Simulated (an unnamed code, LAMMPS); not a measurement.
# Liquid K2Si2O5 at 1350 K (126 atoms): from LDA to hybrid functionals

Aim: see how levels and forces of liquid K2Si2O5 at 1350 K (126 atoms) change from semilocal to hybrid functionals, and at what cost.

Method: Kohn-Sham DFT, PBE, PAW (set soft_2), plane waves, in the unnamed code.

## 1. Starting point

The cell holds 126 atoms: 28 K, 70 O and 28 Si. Cell: a = 13.179 Å, b = 13.179 Å, c = 13.179 Å, α = 90.0°, β = 90.0°, γ = 90.0°. 126 atoms (28 K, 70 O, 28 Si) placed at random at 2.18 g/cm³, melted at 4500 K for 20 ps at fixed volume with the Morse and Coulomb pair potential with partial charges (Pedone, Malavasi, Menziani, Cormack and Segre, J. Phys. Chem. B 110, 11780 (2006)). Snapshot at the end of a hold of 20 ps at 1350 K and fixed volume.

Limits known from the start: The network of bonds at the start is that of the classical potential that made the cell, and needn't be the one that DFT or experiment would give. The Brillouin zone is sampled at Γ only, in a cell whose shortest periodic width is 13 Å.

## 2. Making the structure

A classical potential supplies the starting structure, since it reaches far longer times than DFT.

This step: classical MD, Morse and Coulomb pair potential with partial charges (Pedone, Malavasi, Menziani, Cormack and Segre, J. Phys. Chem. B 110, 11780 (2006)) (LAMMPS 22 Jul 2025 - Update 4).

The input, in.lmp:

```
# melt-quench of K28O70Si28
units metal
atom_style charge
boundary p p p
region box block 0 13.1792 0 13.1792 0 13.1792
create_box 3 box
mass 1 39.0983   # K
mass 2 15.9990   # O
mass 3 28.0850   # Si
create_atoms 1 random 28 353693 NULL overlap 1.5 maxtry 2000
create_atoms 2 random 70 353700 NULL overlap 1.5 maxtry 2000
create_atoms 3 random 28 353707 NULL overlap 1.5 maxtry 2000
pair_style hybrid/overlay pedone 5.5 coul/long 8.0
pair_coeff * * coul/long
pair_coeff 1 2 pedone 0.011612 2.062605 3.305308 5   # K-O
pair_coeff 2 2 pedone 0.042395 1.379316 3.618701 22   # O-O
pair_coeff 2 3 pedone 0.340554 2.006700 2.100000 1   # Si-O
set type 1 charge 0.6
set type 2 charge -1.2
set type 3 charge 2.4
kspace_style pppm 1.0e-4
neigh_modify delay 0 every 1 check yes
thermo_style custom step time temp pe press density
thermo_modify norm yes
timestep 0.002
thermo 100
min_style cg
minimize 1e-4 1e-4 200 2000
reset_timestep 0
velocity all create 4500 353694 mom yes dist gaussian
fix lim all nve/limit 0.05
fix lan all langevin 4500 4500 0.2 353695 zero yes
thermo 500
run 1000 post no
# [... 10 lines left out ...]
compute msd all msd com yes
thermo 2500
fix md all nvt temp 1350 1350 0.2
run 10000 post no
print "== T1350: mean square displacement over the hold $(c_msd[4]:%.2f) A^2"
unfix md
uncompute msd
write_dump all custom T1350.dump id type xs ys zs modify sort id
```

Command:

```sh
> lmp -in in.lmp -log none -nocite
```

Numbers of over 12 decimals in the logs are rounded to 6 here.

The log of the run:

```text
LAMMPS (22 Jul 2025 - Update 4)
Created orthogonal box = (0 0 0) to (13.1792 13.1792 13.1792)
Created 28 atoms
Created 70 atoms
Created 28 atoms
PPPM initialization ...
  G vector (1/distance) = 0.38542757
  grid = 15 15 15
  estimated relative force accuracy = 3.759066e-05
   Step          Time           Temp          PotEng         Press         Density
         0   0              0              0.022815858    513893.96      2.1769925
       100   0.2            0             -12.691634     -15886.226      2.1769925
       122   0.244          0             -12.763733     -15885.238      2.1769925
Minimization stats:
  Stopping criterion = energy tolerance
  Energy initial, next-to-last, final =
    0.0228158582550216  -12.7627436072858  -12.7637333978181
  Force two-norm initial, final = 321.65569 2.488252
  Iterations, force evaluations = 122 168
[... 8 lines left out ...]
      3332   6.664          4185.4732     -12.099642      19958.113      2.1769925
      4998   9.996          4952.2435     -12.244726      46412.403      2.1769925
      6664   13.328         4829.524      -12.202612      55225.901      2.1769925
      8330   16.66          4202.0997     -12.159131      17357.876      2.1769925
[... 2 lines left out ...]
   Step          Time           Temp          PotEng         Press         Density
[... 5 lines left out ...]
   Step          Time           Temp          PotEng         Press         Density
[... 2 lines left out ...]
     20000   40             1499.9444     -12.728617      6019.5558      2.1769925
     22500   45             1277.818      -12.727841      3087.3565      2.1769925
     25000   50             1199.8372     -12.731349      2541.2259      2.1769925
     26000   52             1303.7381     -12.739037     -11087.613      2.1769925
== T1350: mean square displacement over the hold 17.09 A^2
```

## 3. Plane-wave single point

This run is the reference for what follows, at a cutoff of 420 eV.

The input, input.yaml:

```yaml
crystal:
  lattice:
    - [13.1792, 0.0, 0.0]
    - [0.0, 13.1792, 0.0]
    - [0.0, 0.0, 13.1792]
  atoms:
    - { symbol: K, position: [0.60249, 0.53877, 0.99091] }
    - { symbol: K, position: [0.71191, 0.8648, 0.28764] }
    - { symbol: K, position: [0.46724, 0.99981, 0.89139] }
    - { symbol: K, position: [0.0787, 0.29348, 0.0482] }
    - { symbol: K, position: [0.26623, 0.40843, 0.34818] }
    - { symbol: K, position: [0.74808, 0.07705, 0.64324] }
    - { symbol: K, position: [0.49934, 0.49874, 0.72598] }
    - { symbol: K, position: [0.49263, 0.69287, 0.86141] }
    - { symbol: K, position: [0.50806, 0.09847, 0.68833] }
    - { symbol: K, position: [0.57037, 0.61576, 0.30485] }
    - { symbol: K, position: [0.37309, 0.29262, 0.75772] }
    - { symbol: K, position: [0.79975, 0.31039, 0.13679] }
    - { symbol: K, position: [0.58232, 0.79174, 0.49606] }
    - { symbol: K, position: [0.3328, 0.51941, 0.54912] }
    - { symbol: K, position: [0.37089, 0.25836, 0.12837] }
    - { symbol: K, position: [0.89434, 0.72692, 0.11513] }
    - { symbol: K, position: [0.20179, 0.14545, 0.91711] }
    - { symbol: K, position: [0.2187, 0.48503, 0.81171] }
    - { symbol: K, position: [0.51244, 0.55677, 0.49321] }
    - { symbol: K, position: [0.79731, 0.65067, 0.28665] }
    - { symbol: K, position: [0.42505, 0.43754, 0.08044] }
    - { symbol: K, position: [0.53704, 0.06233, 0.1658] }
    - { symbol: K, position: [0.8259, 0.5547, 0.94608] }
    - { symbol: K, position: [0.45393, 0.83583, 0.6842] }
    - { symbol: K, position: [0.99763, 0.73599, 0.62382] }
    - { symbol: K, position: [0.28757, 0.96302, 0.16761] }
    - { symbol: K, position: [0.00787, 0.12181, 0.59922] }
    - { symbol: K, position: [0.91557, 0.49811, 0.75624] }
    - { symbol: O, position: [0.96662, 0.36554, 0.42167] }
    - { symbol: O, position: [0.73606, 0.5633, 0.44198] }
    - { symbol: O, position: [0.16153, 0.9094, 0.93017] }
    - { symbol: O, position: [0.4719, 0.96167, 0.52719] }
    [... 88 atom lines left out ...]
    - { symbol: Si, position: [0.97028, 0.2912, 0.31759] }
    - { symbol: Si, position: [0.13954, 0.14163, 0.26962] }
    - { symbol: Si, position: [0.47592, 0.04299, 0.45044] }
    - { symbol: Si, position: [0.21003, 0.87277, 0.50499] }
    - { symbol: Si, position: [0.1823, 0.28747, 0.60913] }
    - { symbol: Si, position: [0.08664, 0.59858, 0.36753] }
kpoints:
  mp_grid: { grid: [1, 1, 1] }
hamiltonian:
  xc: pbe
scf:
  occupations: { method: fermi_dirac, width: 0.116 }
output:
  forces: true
  stress: true
  populations: true
  dos:
    method: { smearing: { sigma: 0.08 } }
    de: 0.1
    projected: { site_lists: { K: [K], O: [O], Si: [Si] } }
  eigenvalues: true
  write_density: true
  write_potential: true
  volumetric_format: npy
```

Command:

```sh
> dft run input.yaml --threads 6 --pin off --max-ram 102400MiB --backend cuda --events-out ev --progress --plain --runs-dir out
```

The log of the run:

```text
band count auto-derived: 522 (N_el = 784.0; filled up to band 392; 518 by the electrons, moments and atoms)
Engine: dft, x86_64-unknown-linux-gnu
Pseudopotentials: kind: paw
Pseudopotential: K, paw, valence charge 9, recommended cutoff 420 eV (normal), K.paw
Pseudopotential: O, paw, valence charge 6, recommended cutoff 420 eV (normal), O.paw
Pseudopotential: Si, paw, valence charge 4, recommended cutoff 420 eV (normal), Si.paw
Functional definition: PBE
  parameter kappa = 0.804
  parameter beta = 0.066725
  exchange = pbe_x(kappa = kappa, mu = beta*pi^2/3)
  correlation = pbe_c(beta = beta)
device memory: the entry about to start is reckoned to put 5.8 GiB on a device that reports 47.6 GiB free
GPU FFT provider: cuFFT
GPU libraries: cuBLAS 13.8.2, cuFFT 12.4.0, cuSOLVER 12.3.4
Crystal: 126 atoms, lattice volume = 2289.113 Å³
Basis set: ecut = 420 eV, 44713 PW (Γ), exchange–correlation on 180×180×180 points (8 copies of the dense FFT grid, shifted against one another)
Bands: 522, of which v1, the nominal top of the filled ones, is band 392 counted from 1 (391 counted from 0)
Symmetry: 1 space group operations
Space group: P1 (ITA 1), of the structure as read, at distance tolerance 1.3e-4 Å
k-points: 1
Non-local potential: K, projectors of the file, l = 0: 3, l = 1: 2, l = 2: 2
Non-local potential: O, projectors of the file, l = 0: 2, l = 1: 2, l = 2: 1
Non-local potential: Si, projectors of the file, l = 0: 2, l = 1: 2, l = 2: 2
PAW form: soft (Blöchl's): semilocal exchange-correlation on the pseudo side does not see the compensation charge
PAW one-centre angular grid: K, 110 points (default); XC on 64 Gauss nodes
PAW one-centre angular grid: O, 110 points (default); XC on 64 Gauss nodes
PAW one-centre angular grid: Si, 110 points (default); XC on 64 Gauss nodes
Initial density: superposition of atomic densities (neutral atoms: chi_scale 0, normalization atom), corrected by the library's trained network
Initial wavefunctions: pseudopotential atomic-orbital guess
GPU buffer pool allocated for 729000 grid points (all kernels)
GPU transforms: local potential and band sums: pruned to the plane-wave sphere, on 90×90×90
Functional: x = pbe(κ = 0.804, μ = 0.219515), c = pbe(β = 0.066725)
SCF iter   1: F=—  HF=-100677.079403 eV  |F-HF|=—  |Δ(HF+E_count)|=         —  Δρ=2.88e-3  dr2=3.99e-1  ethr=1.77e-3  ⟨swp⟩=8.0  Hψ=2677  notcnv=0  defer=76
preconditioner: auto → Resta (q_TF=auto, 2.282 Å⁻¹)  ε∞=3.0  [insulator: Δε(μ)=1.555 eV  Ē_g=14.729 eV  σ=0.116 eV  W_gap=1.00  n_scr=460 (ndim 8)  ℏωp=20.9 eV  f_vac=0.203  D(μ)=0.06/eV (n_scr^D=0)  ε∞_Penn≈3.0]
SCF iter   2: F=—  HF=-100677.014744 eV  |F-HF|=—  |Δ(HF+E_count)|=   6.47e-2  Δρ=1.68e-3  dr2=1.02e-1  ethr=5.09e-5  ⟨swp⟩=2.0  Hψ=909  notcnv=0  defer=76
SCF iter   3: F=—  HF=-100677.002355 eV  |F-HF|=—  |Δ(HF+E_count)|=   1.24e-2  Δρ=8.58e-4  dr2=3.90e-2  ethr=1.31e-5  ⟨swp⟩=2.0  Hψ=736  notcnv=0  defer=76
SCF iter   4: F=—  HF=-100676.996490 eV  |F-HF|=—  |Δ(HF+E_count)|=   5.87e-3  Δρ=4.14e-4  dr2=5.15e-3  ethr=4.97e-6  ⟨swp⟩=2.0  Hψ=720  notcnv=0  defer=76
SCF iter   5: F=—  HF=-100676.995258 eV  |F-HF|=—  |Δ(HF+E_count)|=   1.23e-3  Δρ=2.44e-4  dr2=1.42e-3  ethr=6.57e-7  ⟨swp⟩=3.0  Hψ=953  notcnv=0  defer=96
SCF iter   6: F=—  HF=-100676.996108 eV  |F-HF|=—  |Δ(HF+E_count)|=   8.50e-4  Δρ=7.70e-5  dr2=1.46e-4  ethr=1.81e-7  ⟨swp⟩=2.0  Hψ=757  notcnv=0  defer=96
SCF iter   7: F=—  HF=-100676.995328 eV  |F-HF|=—  |Δ(HF+E_count)|=   7.80e-4  Δρ=3.97e-5  dr2=3.42e-5  ethr=1.87e-8  ⟨swp⟩=2.0  Hψ=764  notcnv=0  defer=96
SCF iter   8: F=—  HF=-100676.997239 eV  |F-HF|=—  |Δ(HF+E_count)|=   1.91e-3  Δρ=1.27e-5  dr2=4.18e-6  ethr=4.36e-9  ⟨swp⟩=2.0  Hψ=819  notcnv=0  defer=96
SCF iter   9: F=—  HF=-100676.997242 eV  |F-HF|=—  |Δ(HF+E_count)|=   3.44e-6  Δρ=8.29e-6  dr2=1.46e-6  ethr=5.33e-10  ⟨swp⟩=2.0  Hψ=757  notcnv=0  defer=96
SCF iter  10: F=—  HF=-100676.997242 eV  |F-HF|=—  |Δ(HF+E_count)|=   1.94e-7  Δρ=2.87e-6  dr2=1.93e-7  ethr=1.86e-10  ⟨swp⟩=2.0  Hψ=757  notcnv=0  defer=96
SCF iter  11: F=-100676.997243 eV  HF=-100676.997243 eV  |F-HF|=3.84e-9  |Δ(HF+E_count)|=   1.42e-7  Δρ=1.36e-6  dr2=4.20e-8  ethr=1.28e-11  ⟨swp⟩=25.0  Hψ=5899  notcnv=0
SCF 1 converged in 11 iterations: F = -100676.997243 eV  dr2 = 4.20e-8
  greatest PAW one-centre occupation: 0.988 electrons in one spin orbital (limit 2), on the K atom at site 13 (counted from 0), in its partial waves of l = 0
WARN: The input density's exchange-correlation potential varies sharply where the density is thin. Do not read a vacuum level from v_tot or v_xc, or from such a field of the output density. On a cell that repeats whose density bears no net charge and no dipole along the vacuum's axis use v_es (v_loc + v_h of the components); [...]
SCF converged after 11 iterations
Free energy (F): -100676.997243 eV
Harris-Foulkes:  -100676.997243 eV  (|F-HF|=3.84e-9)
Internal energy: -100676.973826 eV  (E = F + TS)
E sigma→0 (E₀):  -100676.985534 eV
Entropy (-TS):   -0.023417 eV (-0.186 meV/atom)
Fermi energy:    4.896802 eV
--- Per-component energies (eV) ---
  E_band       = -5281.834625
  E_kinetic    = 20839.458968
  E_local      = -58600.162884  (includes V_loc(G=0)·N_el)
  E_nonlocal   = 4400.131267
  E_hartree    = 22062.732632
  E_xc         = -10567.353837
  E_vxc        = -12611.804177  (∫ρ·V_xc dr)
  E_paw        = -47364.508156  (= ΣΔE_a)
  E_vpaw       = -3435.101737  (= ΣTr[D̂ρ^β])
  E_aug_tail   = 0.176331  (compensation charges beyond the density's cutoff)
  E_ewald      = -31447.448146
  E_smearing   = -0.023417  (= −TS)
  E_closure    = -0.000000  (closes the sum)
  Σ components = -100676.997243   (vs F -100676.997243, Δ=0.00e0)
--- Forces (eV/Å), atoms counted from 1 ---
  atom   1  K      0.62947393     1.10935249     0.24621207
  atom   2  K     -0.15792894     1.25319357     0.49114059
  atom   3  K      0.90264561    -0.15671829     0.70735407
  atom   4  K     -0.58454845     0.67426478     0.21750133
  atom   5  K     -0.35524621    -0.07343477     0.12413569
  atom   6  K     -0.09851070     0.13495189    -0.62135413
  atom   7  K      0.83929521    -0.04652369     0.34074662
  atom   8  K     -0.32785882     0.59322559     0.17925620
  atom   9  K      0.40762625     0.20430851    -0.40203434
  atom  10  K     -0.63679787     0.21891363    -1.52644222
  atom  11  K      0.66865531    -0.11013355    -0.10900802
  atom  12  K     -0.52268300    -0.26233813    -0.06996186
  atom  13  K     -0.00521708     1.36373416    -0.63404270
  atom  14  K     -2.10451116     0.63691282    -0.00811580
[...]
atom 125  Si     0.95859326     4.28404138    -7.85130356
  atom 126  Si     4.32788070     5.40557822     4.01402175
  max |Σ_I F_I| component: 7.03e-5 eV/Å
--- Stress (GPa, compression-positive) ---
        2.406015       1.068845      -0.612342
        1.068846       2.341482      -1.024490
       -0.612342      -1.024491       3.116797
  P = ⅓ Tr σ = 2.6214 GPa (26.214 kbar)
--- Band table (eV) ---
  k-point 0: bands = ["-28.3433", "-28.0852", "-27.7103", "-27.6009", [... 506 levels ...], "11.0589", "11.0729", "11.0798", "11.0856", "11.1234", "11.1564", "11.1817", "11.1862", "11.2403", "11.2595", "11.2752", "11.3093"]
--- Löwdin populations: 126 sites ---
  site symbol       q [e]
     0      K      8.1339
     1      K      8.1397
     2      K      8.1639
[...]
125     Si      2.2866
  spilling = 0.011083 (of n_electrons = 784.000000)
```

Run time: 4.7 s. Hardware: 1 × NVIDIA H100 80GB HBM3 with 6 threads of AMD EPYC 7R13 (Zen 3), shared host; peak memory 1.3 GiB.

That memory is the host's; the program planned up to 5.8 GiB on the GPU.

The program notes that the exchange-correlation potential is rough where the density is thin.

Read from the output:

* free energy: -100676.9972 eV
* free energy per atom: -799.0238 eV/atom
* SCF cycles: 11
* pressure: 2.621 GPa
* r.m.s. force component: 2.399 eV/Å
* longest force: 14.61 eV/Å
* Fermi energy: 4.897 eV
* gap (highest filled to lowest empty level): 1.202 eV
* spilling of the projection: 0.01108

The r.m.s. force component of 2.4 eV/Å and the pressure of 2.6 GPa set the scale for the differences below.

(Continued in part 2 of 3.)

[Logs are printed without paths, hosts, clocks, repeated set-up lines and the standing remarks that a program may print on its own settings, such as how far it seeks lower states.]

[Hosts, paths, dates, database ids (printed as entryN), source tags and the programs' standing remarks are cut or masked in the printed files.]
